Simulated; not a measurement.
# CsNiI3: parallel and opposed starts

Wanted: the moments of CsNiI3 and the energy of each order that was tried.

Main program and level: unnamed code; PBEsol with U = 6 eV on Ni d; plane-wave spin-polarised DFT, collinear, default PAW files, self-consistent single point.

Report form: the programs' logs are mostly left out.

In doubt: warnings of the run leave room for a lower electronic state (step 2), so energies may not be the lowest and differences between runs may mislead.

## Step 1: The structure

Symmetry: P6_3/mmc, No. 194, hexagonal system. The conventional cell has a = 7.947 Å, b = 7.947 Å, c = 6.657 Å, α = 90.00°, β = 90.00°, γ = 120.00°. Nearest to Cs lie 12 I at 3.97 to 4.10 Å. Nearest to Ni lie 6 I at 2.75 Å. Nearest to I lie 2 Ni at 2.75 Å and 4 Cs at 3.97 to 4.10 Å. Farther neighbours and most contacts between anions are not listed.

## Step 2: Order 1, typed as ferro ++

The density is converged from the given moments; the state reached depends on that start.

All moments start parallel, the simplest order.

The input, input.yaml:

```yaml
crystal:
  lattice:
    - [7.9469, 0.0, 0.0]
    - [-3.97345, 6.8822172813, 0.0]
    - [0.0, 0.0, 6.6575]
  atoms:
    - { symbol: Cs, position: [0.3333333333, 0.6666666667, 0.75] }
    - { symbol: Cs, position: [0.6666666667, 0.3333333333, 0.25] }
    - { symbol: Ni, position: [0.0, 0.0, 0.0], spin: 2.0 }
    - { symbol: Ni, position: [0.0, 0.0, 0.5], spin: 2.0 }
    - { symbol: I, position: [0.159475, 0.31895, 0.25] }
    - { symbol: I, position: [0.840525, 0.159475, 0.75] }
    - { symbol: I, position: [0.68105, 0.840525, 0.25] }
    - { symbol: I, position: [0.840525, 0.68105, 0.75] }
    - { symbol: I, position: [0.159475, 0.840525, 0.25] }
    - { symbol: I, position: [0.31895, 0.159475, 0.75] }
magnetization:
  spin_polarized: true
kpoints:
  mp_grid: { grid: [4, 4, 4] }
hamiltonian:
  xc: pbesol
  hubbard:
    sites: [{ species: Ni, l: d, u_eff: 6.0 }]
    projectors: ortho-atomic
scf:
  occupations: { method: fermi_dirac, width: 0.05 }
checkpoint:
  write: ground.run
  compress: false
  write_wavefunctions: false
  write_every: 100000
```

The run is started by

```console
$ dft run input.yaml --threads 8 --pin off --max-ram 15360MiB --backend cpu --events-out ev --progress --plain --runs-dir out
```

It took 34 s on 8 threads of Arm Neoverse V2, shared host; peak memory 3.1 GiB.

Site moment by atom:

```
atom  site moment (μB)
 Cs1              0.01
 Cs2              0.01
 Ni3              1.49
 Ni4              1.49
  I5              0.10
  I6              0.10
  I7              0.10
  I8              0.10
  I9              0.10
 I10              0.10
```

The run ends ferromagnetic, with moments up to 1.49 μB.

## Step 3: Order 2, typed as antiferro +−

Opposed moments come next; the k mesh has the same density, so that energies compare.

The shells start from the occupation matrices of the lowest run so far, in the hope that the orders share one orbital state.

input.yaml, as its differences from that of step 2:

```diff
@@ -9,3 +9,3 @@
     - { symbol: Ni, position: [0.0, 0.0, 0.0], spin: 2.0 }
-    - { symbol: Ni, position: [0.0, 0.0, 0.5], spin: 2.0 }
+    - { symbol: Ni, position: [0.0, 0.0, 0.5], spin: -2.0 }
     - { symbol: I, position: [0.159475, 0.31895, 0.25] }
@@ -23,3 +23,34 @@
   hubbard:
-    sites: [{ species: Ni, l: d, u_eff: 6.0 }]
+    occupation_matrices:
+      a2_more:
+        matrix:
+          - [0.9965, 0.0, 0.0, 0.0, 0.0]
+          - [0.0, 0.9969, 0.0, 0.0, 0.0002]
+          - [0.0, 0.0, 0.9969, 0.0002, 0.0]
+          - [0.0, 0.0, 0.0002, 0.9971, 0.0]
+          - [0.0, 0.0002, 0.0, 0.0, 0.9971]
+      a2_less:
+        matrix:
+          - [0.9937, 0.0, 0.0, 0.0, 0.0]
+          - [0.0, 0.5214, 0.0, 0.0, -0.3359]
+          - [0.0, 0.0, 0.5214, -0.3359, 0.0]
+          - [0.0, 0.0, -0.3359, 0.7551, 0.0]
+          - [0.0, -0.3359, 0.0, 0.0, 0.7551]
+      a3_more:
+        matrix:
+          - [0.9965, 0.0, 0.0, 0.0, 0.0]
+          - [0.0, 0.9969, 0.0, 0.0, -0.0002]
+          - [0.0, 0.0, 0.9969, -0.0002, 0.0]
+          - [0.0, 0.0, -0.0002, 0.9971, 0.0]
+          - [0.0, -0.0002, 0.0, 0.0, 0.9971]
+      a3_less:
+        matrix:
+          - [0.9937, 0.0, 0.0, 0.0, 0.0]
+          - [0.0, 0.5214, 0.0, 0.0, 0.3359]
+          - [0.0, 0.0, 0.5214, 0.3359, 0.0]
+          - [0.0, 0.0, 0.3359, 0.7551, 0.0]
+          - [0.0, 0.3359, 0.0, 0.0, 0.7551]
+    sites:
+      - { site: 2, l: d, u_eff: 6.0, starting_ns: [{ spin: up, occupation_matrix: a2_more }, { spin: down, occupation_matrix: a2_less }] }
+      - { site: 3, l: d, u_eff: 6.0, starting_ns: [{ spin: up, occupation_matrix: a3_less }, { spin: down, occupation_matrix: a3_more }] }
     projectors: ortho-atomic
@@ -27,2 +58,3 @@
   occupations: { method: fermi_dirac, width: 0.05 }
+  lower_state_search: "off"
 checkpoint:
```

Elapsed: 12 s, on 8 threads; peak memory 2 GiB.

Site moment by atom:

```
atom  site moment (μB)
 Cs1              0.00
 Cs2              0.00
 Ni3              1.48
 Ni4             -1.48
  I5              0.00
  I6              0.00
  I7              0.00
  I8              0.00
  I9              0.00
 I10              0.00
```

The run ends antiferromagnetic, with moments up to 1.48 μB, 2.31 meV an atom below the first run in free energy.

## Step 4: Run 3 (ferro ++)

A self-consistent run from these starting moments shows which magnetic state they lead to.

An open shell under U can end in several orbital states, so this order is run again from the occupation matrices of the lowest run so far.

The input, input.yaml:

```yaml
crystal:
  lattice:
    - [7.9469, 0.0, 0.0]
    - [-3.97345, 6.8822172813, 0.0]
    - [0.0, 0.0, 6.6575]
  atoms:
    - { symbol: Cs, position: [0.3333333333, 0.6666666667, 0.75] }
    - { symbol: Cs, position: [0.6666666667, 0.3333333333, 0.25] }
    - { symbol: Ni, position: [0.0, 0.0, 0.0], spin: 2.0 }
    - { symbol: Ni, position: [0.0, 0.0, 0.5], spin: 2.0 }
    - { symbol: I, position: [0.159475, 0.31895, 0.25] }
    - { symbol: I, position: [0.840525, 0.159475, 0.75] }
    - { symbol: I, position: [0.68105, 0.840525, 0.25] }
    - { symbol: I, position: [0.840525, 0.68105, 0.75] }
    - { symbol: I, position: [0.159475, 0.840525, 0.25] }
    - { symbol: I, position: [0.31895, 0.159475, 0.75] }
magnetization:
  spin_polarized: true
kpoints:
  mp_grid: { grid: [4, 4, 4] }
hamiltonian:
  xc: pbesol
  hubbard:
    occupation_matrices:
      a2_more:
        matrix:
          - [0.9965, 0.0, 0.0, 0.0, 0.0]
          - [0.0, 0.9962, 0.0, 0.0, 0.0002]
          - [0.0, 0.0, 0.9962, 0.0002, 0.0]
          - [0.0, 0.0, 0.0002, 0.997, 0.0]
          - [0.0, 0.0002, 0.0, 0.0, 0.997]
      a2_less:
        matrix:
          - [0.9937, 0.0, 0.0, 0.0, 0.0]
          - [0.0, 0.5175, 0.0, 0.0, -0.3333]
          - [0.0, 0.0, 0.5175, -0.3333, 0.0]
          - [0.0, 0.0, -0.3333, 0.7612, 0.0]
          - [0.0, -0.3333, 0.0, 0.0, 0.7612]
      a3_more:
        matrix:
          - [0.9965, 0.0, 0.0, 0.0, 0.0]
          - [0.0, 0.9962, 0.0, 0.0, -0.0002]
          - [0.0, 0.0, 0.9962, -0.0002, 0.0]
          - [0.0, 0.0, -0.0002, 0.997, 0.0]
          - [0.0, -0.0002, 0.0, 0.0, 0.997]
      a3_less:
        matrix:
          - [0.9937, 0.0, 0.0, 0.0, 0.0]
          - [0.0, 0.5175, 0.0, 0.0, 0.3333]
          - [0.0, 0.0, 0.5175, 0.3333, 0.0]
          - [0.0, 0.0, 0.3333, 0.7612, 0.0]
          - [0.0, 0.3333, 0.0, 0.0, 0.7612]
    sites:
      - { site: 2, l: d, u_eff: 6.0, starting_ns: [{ spin: up, occupation_matrix: a2_more }, { spin: down, occupation_matrix: a2_less }] }
      - { site: 3, l: d, u_eff: 6.0, starting_ns: [{ spin: up, occupation_matrix: a3_more }, { spin: down, occupation_matrix: a3_less }] }
    projectors: ortho-atomic
scf:
  occupations: { method: fermi_dirac, width: 0.05 }
  lower_state_search: "off"
checkpoint:
  write: ground.run
  compress: false
  write_wavefunctions: false
  write_every: 100000
```

Run time: 10 s. Hardware: 8 threads; peak memory 2 GiB; 79 s of CPU time.

Site moment by atom:

```
atom  site moment (μB)
 Cs1              0.01
 Cs2              0.01
 Ni3              1.49
 Ni4              1.49
  I5              0.10
  I6              0.10
  I7              0.10
  I8              0.10
  I9              0.10
 I10              0.10
```

The run ends ferromagnetic, with moments up to 1.49 μB.

It ends on the same state as the earlier run of this order.

## Step 5: Energies of the orders

Lowest of the starts tried; no proof of the ground state. Ranking, by row:

```
 typed order        final state  order kept  energy over the lowest (meV an atom)  energy (meV a magnetic atom)  largest moment (μB)  net moment (μB a cell)  atoms
antiferro +-  antiferromagnetic         yes                                     0                             0                1.482                       0     10
    ferro ++      ferromagnetic         yes                                  2.31                         11.55                1.489                       4     10
```

## Step 6: Summary of results

```json
{"lowest state found": "antiferromagnetic (typed antiferro +−)", "largest site moment in that state": "1.48 μB", "net moment a cell in that state": "0 μB", "next state": "ferromagnetic, 11.5 meV a magnetic atom higher"}
```

What this shows: Of the runs that finished, the antiferromagnetic state from the start «antiferro +−» lies lowest, with moments up to 1.48 μB, 12 meV a magnetic atom below the next, a ferromagnetic state. The moments on Ni change by no more than 1 % between the orders, so they keep their size. A coupling run on the lowest state with moments reads a negative rotation (-8.9 meV a cell at q = (0.25, 0.25, 0.00) of its cell, a point of a coarse mesh), so another order, collinear or not, may lie lower; for orders in the ranking the self-consistent energies outweigh this reading.

What this leaves open: Only 2 distinct end states were reached, which is no proof of the ground state: further patterns and wavevectors are not in the ranking. The cell is a database entry; whether it is the phase that this substance takes at low temperature was not checked, so the results belong to this structure alone. The program's own search for lower states was off in the run that this rests on.

[Logs and program files are shortened in this print: banners, set-up blocks, solver, clock and traceback lines can be left out without a mark of their own.]

[Logs are printed without paths, hosts, clocks, repeated set-up lines and the standing remarks that a program may print on its own settings, such as how far it seeks lower states.]

[Hosts, paths, dates, database ids (printed as entryN), source tags and the programs' standing remarks are cut or masked in the printed files.]

[Where a cell is said to come from a database of computed structures, the database is the Materials Project.]
